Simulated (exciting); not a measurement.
## Electron–core-hole interaction in the O K spectrum of LaGaO3

Aim: the O K absorption edge of LaGaO3 with the electron–hole interaction treated explicitly, and what each term of the kernel does.

Program: exciting sodium. Level of theory: X-ray absorption, core-level Bethe-Salpeter equation, exchange and statically screened direct term, Tamm-Dancoff, all-electron LAPW+lo LDA. Results are calculated unless marked as measured.

Report form: the programs' logs are mostly left out.

**1. The starting structure**

Symmetry: Pm-3m, No. 221, cubic system. Conventional cell: a = 3.913 Å, b = 3.913 Å, c = 3.913 Å, α = 90.00°, β = 90.00°, γ = 90.00°. Nearest to La lie 12 O at 2.77 Å. Nearest to Ga lie 6 O at 1.96 Å. Nearest to O lie 2 Ga at 1.96 Å and 4 La at 2.77 Å. Farther neighbours and most contacts between anions are not listed.

Coordinates:

```cif
data_structure
_symmetry_space_group_name_H-M 'P 1'
_symmetry_Int_Tables_number 1
_cell_length_a 3.9135
_cell_length_b 3.9135
_cell_length_c 3.9135
_cell_angle_alpha 90.000
_cell_angle_beta 90.000
_cell_angle_gamma 90.000
_cell_volume 59.94
loop_
_atom_site_label
_atom_site_type_symbol
_atom_site_fract_x
_atom_site_fract_y
_atom_site_fract_z
_atom_site_occupancy
La1 La 0.50000 0.50000 0.50000 1
Ga2 Ga 0.00000 0.00000 0.00000 1
O3 O 0.50000 0.00000 0.00000 1
O4 O 0.00000 0.00000 0.50000 1
O5 O 0.00000 0.50000 0.00000 1
```

Differences between curves are given as r.m.s. difference over r.m.s. height.

**2. The self-consistent potential**

The species files are the program's own, with muffin-tin radii set in the input.

input.xml reads:

```
<input>
  <title>LaGaO3</title>
  <structure speciespath="." autormt="false" epslat="1.0e-5">
    <crystal>
      <basevect>7.3953600394 0.0000000000 0.0000000000</basevect>
      <basevect>0.0000000000 7.3953600394 0.0000000000</basevect>
      <basevect>0.0000000000 0.0000000000 7.3953600394</basevect>
    </crystal>
    <species speciesfile="La.xml" rmt="2.287">
      <atom coord="0.5000000000 0.5000000000 0.5000000000"/>
    </species>
    <species speciesfile="Ga.xml" rmt="2.079">
      <atom coord="0.0000000000 0.0000000000 0.0000000000"/>
    </species>
    <species speciesfile="O.xml" rmt="1.507">
      <atom coord="0.5000000000 0.0000000000 0.0000000000"/>
      <atom coord="0.0000000000 0.0000000000 0.5000000000"/>
      <atom coord="0.0000000000 0.5000000000 0.0000000000"/>
    </species>
  </structure>
  <groundstate do="fromscratch" xctype="LDA_PW" ngridk="4 4 4" rgkmax="7" gmaxvr="14" nempty="8" swidth="0.001" maxscl="100" epsengy="1e-5"/>
</input>
```

Command:

```bash
> OMP_NUM_THREADS=1 mpirun -n 2 exciting
```

Wall time 88 s (2 MPI ranks of Arm Neoverse V1, shared host).

The warnings file holds hints only, no warning.

The mesh shows a gap of 3.29 eV. Core levels (Dirac, from the valence top):

```
atom  level  energy (eV)
   O  1s1/2       -500.0
```

**3. A richer basis for the empty states**

Each species file gets more local orbitals, built from u and its energy derivative at 0.15 Ha and u at 0.9 Ha.

input.xml is that of step 2.

SPECIES.xml, added lines reads:

```
<lo l="L">  <!-- L = 0, 1, 2, and 3 from Cs on -->
  <wf matchingOrder="0" trialEnergy="0.1500" searchE="false"/>
  <wf matchingOrder="1" trialEnergy="0.1500" searchE="false"/>
  <wf matchingOrder="0" trialEnergy="0.9000" searchE="false"/>
</lo>
```

Command:

```bash
> OMP_NUM_THREADS=1 mpirun -n 2 exciting
```

Wall time 96 s (2 MPI ranks).

Against the first ground state the total energy moves by -4 meV an atom and the gap by 0.00 eV.

**4. Screening, kernels and BSE for O atom 3**

The absorber has 2 Ga at 1.96 Å (linear, site symmetry 4/mmm).

input.xml, as its differences from that of step 3:

```diff
@@ -20,3 +20,20 @@
   </structure>
-  <groundstate do="fromscratch" xctype="LDA_PW" ngridk="4 4 4" rgkmax="7" gmaxvr="14" nempty="8" swidth="0.001" maxscl="100" epsengy="1e-5"/>
+  <groundstate do="skip" xctype="LDA_PW" ngridk="4 4 4" rgkmax="7" gmaxvr="14" nempty="8" swidth="0.001" maxscl="100" epsengy="1e-5"/>
+  <xs xstype="BSE" ngridk="4 4 4" ngridq="4 4 4" vkloff="0.097 0.273 0.493" rgkmax="7" nempty="38" gqmax="3" lmaxapwwf="5" lmaxemat="2" broad="0.01654" tevout="true">
+    <energywindow intv="18.052 19.669" points="439"/>
+    <screening screentype="full" nempty="58"/>
+    <BSE xas="true" xasspecies="3" xasatom="1" xasedge="K" bsetype="singlet" nstlxas="1 34"/>
+    <qpointset>
+      <qpoint>0 0 0</qpoint>
+    </qpointset>
+    <plan>
+      <doonly task="xsgeneigvec"/>
+      <doonly task="writepmatxs"/>
+      <doonly task="scrgeneigvec"/>
+      <doonly task="scrwritepmat"/>
+      <doonly task="screen"/>
+      <doonly task="scrcoulint"/>
+      <doonly task="exccoulint"/>
+    </plan>
+  </xs>
 </input>
```

input.xml for the last start (plan only) reads:

```
  <plan>
    <doonly task="bse"/>
  </plan>
```

Command:

```bash
> OMP_NUM_THREADS=1 mpirun -n 2 exciting
> OMP_NUM_THREADS=2 exciting
```

Elapsed: 39 min, on 2 MPI ranks.

Wall time by task: xsgeneigvec 36 s, writepmatxs 15 s, scrgeneigvec 34 s, scrwritepmat 8.6 s, screen 6 min, scrcoulint 17 min, exccoulint 13 min, bse 73 s.

The O K spectrum of O atom 3 (energy from the Kohn–Sham onset, core level to the lowest empty state found on the meshes used, 503.23 eV; the ground-state mesh sets it, and the shifted mesh has its lowest transition 0.23 eV above it; Im ε scaled to the maximum of the singlet run; cut below the end of the band set):

```csv
E (eV),Im ε
-4.0,0.02
-3.5,0.03
-3.0,0.03
-2.5,0.04
-2.0,0.06
-1.5,0.09
-1.0,0.16
-0.5,0.36
0.0,0.49
0.5,0.47
1.0,0.70
1.5,1.00
2.0,0.84
2.5,0.74
3.0,0.67
3.5,0.49
4.0,0.34
4.5,0.28
5.0,0.25
5.5,0.25
6.0,0.30
6.5,0.41
7.0,0.47
7.5,0.56
8.0,0.66
8.5,0.44
9.0,0.30
9.5,0.28
10.0,0.31
10.5,0.34
11.0,0.30
11.5,0.27
12.0,0.27
12.5,0.21
13.0,0.15
13.5,0.12
14.0,0.10
14.5,0.10
15.0,0.08
15.5,0.09
16.0,0.15
16.5,0.19
17.0,0.20
17.5,0.20
18.0,0.20
18.5,0.17
19.0,0.13
19.5,0.11
20.0,0.10
20.5,0.09
21.0,0.09
```

Maxima (height): -0.1 eV (0.49), 1.5 eV (1.00), 7.8 eV (0.69), 10.4 eV (0.34) and 17.2 eV (0.20).

The Hamiltonian has 4352 rows. The lowest groups of eigenvalues and the brightest ones, on the scale above (the program counts from the shifted mesh's onset, 0.23 eV higher). Core spinors bring spin-forbidden partners, so dark means forbidden by spin or by symmetry, and the shifted mesh splits states that symmetry would keep together:

| energy (eV) | states within 10 meV | relative strength |
| --- | --- | --- |
| -0.538 | 2 | dark |
| -0.466 | 2 | 9.7e-4 |
| -0.441 | 4 | 0.29 |
| -0.410 | 2 | 0.074 |
| -0.370 | 6 | 9.4e-4 |
| -0.340 | 2 | dark |
| -0.148 | 10 | 0.43 |
| 1.186 | 1 | 0.63 |
| 1.369 | 2 | 0.32 |
| 1.447 | 2 | 0.31 |
| 1.550 | 4 | 0.54 |
| 7.794 | 4 | 0.44 |
| 7.940 | 3 | 1.00 |

**5. Independent particles**

input.xml, as its differences from that of step 4:

```diff
@@ -24,3 +24,3 @@
     <screening screentype="full" nempty="58"/>
-    <BSE xas="true" xasspecies="3" xasatom="1" xasedge="K" bsetype="singlet" nstlxas="1 34"/>
+    <BSE xas="true" xasspecies="3" xasatom="1" xasedge="K" bsetype="IP" nstlxas="1 34"/>
     <qpointset>
@@ -29,9 +29,3 @@
     <plan>
-      <doonly task="xsgeneigvec"/>
-      <doonly task="writepmatxs"/>
-      <doonly task="scrgeneigvec"/>
-      <doonly task="scrwritepmat"/>
-      <doonly task="screen"/>
-      <doonly task="scrcoulint"/>
-      <doonly task="exccoulint"/>
+      <doonly task="bse"/>
     </plan>
```

Command:

```bash
> OMP_NUM_THREADS=2 exciting
```

It took 3 s on 2 threads.

Maxima (height): 4.1 eV (0.71), 9.6 eV (0.60), 10.5 eV (0.55) and 19.0 eV (0.29). The spectrum differs from the singlet run by 67 % r.m.s. Moving the earlier curve by +2.2 eV leaves 33 %. The highest maximum lies at 4.1 eV (0.71), against 1.5 eV (1.00).

**6. Exchange alone**

input.xml, as its differences from that of step 5:

```diff
@@ -24,3 +24,3 @@
     <screening screentype="full" nempty="58"/>
-    <BSE xas="true" xasspecies="3" xasatom="1" xasedge="K" bsetype="IP" nstlxas="1 34"/>
+    <BSE xas="true" xasspecies="3" xasatom="1" xasedge="K" bsetype="RPA" nstlxas="1 34"/>
     <qpointset>
```

Command:

```bash
> OMP_NUM_THREADS=2 exciting
```

Run time: 72 s. Hardware: 2 threads.

Maxima (height): 4.2 eV (0.70), 9.7 eV (0.59), 10.6 eV (0.57) and 19.1 eV (0.29). The spectrum differs from the independent-particle run by 3 % r.m.s.

**7. A changed run**

In this try the input is made faulty on purpose, to show what that does.

input.xml, as its differences from that of step 6:

```diff
@@ -23,4 +23,4 @@
     <energywindow intv="18.052 19.669" points="439"/>
-    <screening screentype="full" nempty="58"/>
-    <BSE xas="true" xasspecies="3" xasatom="1" xasedge="K" bsetype="RPA" nstlxas="1 34"/>
+    <screening screentype="full" nempty="8"/>
+    <BSE xas="true" xasspecies="3" xasatom="1" xasedge="K" bsetype="singlet" nstlxas="1 34"/>
     <qpointset>
@@ -29,3 +29,6 @@
     <plan>
-      <doonly task="bse"/>
+      <doonly task="scrgeneigvec"/>
+      <doonly task="scrwritepmat"/>
+      <doonly task="screen"/>
+      <doonly task="scrcoulint"/>
     </plan>
```

Command:

```bash
> OMP_NUM_THREADS=1 mpirun -n 2 exciting
```

Run time: 17 min. Hardware: 2 MPI ranks.

The run was cut off at its time limit.

What this input changed: empty states in the screening from 58 to 8.

**8. Coarser mesh**

Changed against the first singlet run: k mesh from 4×4×4 to 2×2×2.

input.xml, as its differences from that of step 7:

```diff
@@ -21,5 +21,5 @@
   <groundstate do="skip" xctype="LDA_PW" ngridk="4 4 4" rgkmax="7" gmaxvr="14" nempty="8" swidth="0.001" maxscl="100" epsengy="1e-5"/>
-  <xs xstype="BSE" ngridk="4 4 4" ngridq="4 4 4" vkloff="0.097 0.273 0.493" rgkmax="7" nempty="38" gqmax="3" lmaxapwwf="5" lmaxemat="2" broad="0.01654" tevout="true">
+  <xs xstype="BSE" ngridk="2 2 2" ngridq="2 2 2" vkloff="0.097 0.273 0.493" rgkmax="7" nempty="38" gqmax="3" lmaxapwwf="5" lmaxemat="2" broad="0.01654" tevout="true">
     <energywindow intv="18.052 19.669" points="439"/>
-    <screening screentype="full" nempty="8"/>
+    <screening screentype="full" nempty="58"/>
     <BSE xas="true" xasspecies="3" xasatom="1" xasedge="K" bsetype="singlet" nstlxas="1 34"/>
@@ -29,2 +29,4 @@
     <plan>
+      <doonly task="xsgeneigvec"/>
+      <doonly task="writepmatxs"/>
       <doonly task="scrgeneigvec"/>
@@ -33,2 +35,3 @@
       <doonly task="scrcoulint"/>
+      <doonly task="exccoulint"/>
     </plan>
```

input.xml for the last start (plan only) reads:

```
  <plan>
    <doonly task="bse"/>
  </plan>
```

Command:

```bash
> OMP_NUM_THREADS=1 mpirun -n 2 exciting
> OMP_NUM_THREADS=2 exciting
```

Elapsed: 2.9 min, on 2 MPI ranks.

These settings are cheaper. Against the singlet run the r.m.s. difference is 20 %. The highest maximum lies at 1.9 eV (1.06), against 1.5 eV (1.00). The first bright state moves from -0.44 to -0.59 eV. The lowest bare transition of this run lies at 0.49 eV, against 0.23. A coarse mesh samples few band energies, and it inflates the long-range part of the attraction.

```csv
E (eV),first run,this run
-4.0,0.02,0.02
-3.0,0.03,0.03
-2.0,0.06,0.06
-1.0,0.16,0.19
0.0,0.49,0.43
1.0,0.70,0.59
2.0,0.84,1.05
3.0,0.67,0.74
4.0,0.34,0.32
5.0,0.25,0.27
6.0,0.30,0.31
7.0,0.47,0.30
8.0,0.66,0.50
9.0,0.30,0.38
10.0,0.31,0.27
11.0,0.30,0.25
12.0,0.27,0.39
13.0,0.15,0.15
14.0,0.10,0.12
15.0,0.08,0.07
16.0,0.15,0.18
17.0,0.20,0.29
18.0,0.20,0.20
19.0,0.13,0.09
20.0,0.10,0.08
21.0,0.09,0.08
```

**9. The levels of theory side by side**

```csv
level,curve passes 0.15 (eV),highest maximum (eV),its height
IP,0.6,4.1,0.71
RPA,0.7,4.2,0.70
singlet,-1.0,1.5,1.00
```

| E (eV) | IP | RPA | singlet |
| --- | --- | --- | --- |
| -4.0 | 0.01 | 0.01 | 0.02 |
| -3.0 | 0.01 | 0.01 | 0.03 |
| -2.0 | 0.02 | 0.02 | 0.06 |
| -1.0 | 0.03 | 0.03 | 0.16 |
| 0.0 | 0.07 | 0.06 | 0.49 |
| 1.0 | 0.20 | 0.19 | 0.70 |
| 2.0 | 0.27 | 0.26 | 0.84 |
| 3.0 | 0.46 | 0.44 | 0.67 |
| 4.0 | 0.70 | 0.68 | 0.34 |
| 5.0 | 0.40 | 0.40 | 0.25 |
| 6.0 | 0.24 | 0.24 | 0.30 |
| 7.0 | 0.25 | 0.24 | 0.47 |
| 8.0 | 0.36 | 0.35 | 0.66 |
| 9.0 | 0.49 | 0.47 | 0.30 |
| 10.0 | 0.56 | 0.56 | 0.31 |
| 11.0 | 0.52 | 0.54 | 0.30 |
| 12.0 | 0.47 | 0.49 | 0.27 |
| 13.0 | 0.43 | 0.45 | 0.15 |
| 14.0 | 0.24 | 0.25 | 0.10 |
| 15.0 | 0.16 | 0.17 | 0.08 |
| 16.0 | 0.11 | 0.11 | 0.15 |
| 17.0 | 0.19 | 0.19 | 0.20 |
| 18.0 | 0.23 | 0.23 | 0.20 |
| 19.0 | 0.29 | 0.29 | 0.13 |
| 20.0 | 0.20 | 0.21 | 0.10 |
| 21.0 | 0.15 | 0.16 | 0.09 |

**10. Summary of results**

| Property | Result |
| --- | --- |
| absorber and edge | O K, atom 3 |
| surroundings | 2 Ga at 1.96 Å (linear, site symmetry 4/mmm) |
| first bright state | -0.44 eV from the Kohn–Sham onset, on this mesh |
| highest maximum | 1.5 eV |
| cost of the BSE run | 39 min on 2 MPI ranks of Arm Neoverse V1, shared host; the last task ran on as many threads |

Is a core exciton bound? Undecided on this mesh: the first bright state (over 5 % of the brightest) lies at -0.44 eV from the Kohn–Sham onset and at -0.67 eV from the lowest bare transition of its own mesh; weaker or dark states reach down to -0.54 eV. Exchange alone changes the independent-particle spectrum by 3 % r.m.s. With 64 k points the binding energies are rough, and fine structure above the first lines is partly noise of the mesh. The kernel cutoff is low for a compact core orbital, so the effect of exchange is a lower bound. The zero comes from the unshifted 4×4×4 ground-state mesh; it is exact only where the band minimum lies on that mesh. The Kohn–Sham onset, 503 eV, is no photon energy: the scale needs a rigid shift. Bands and screening come from semilocal DFT, whose small gap overscreens. Vibrations and energy-dependent lifetimes are left out. The structure is a Materials Project entry, computed there, and may be a hypothetical form.

[Logs are printed without paths, hosts, clocks, repeated set-up lines and the standing remarks that a program may print on its own settings, such as how far it seeks lower states.]

[Hosts, paths, dates, database ids (printed as entryN), source tags and the programs' standing remarks are cut or masked in the printed files.]
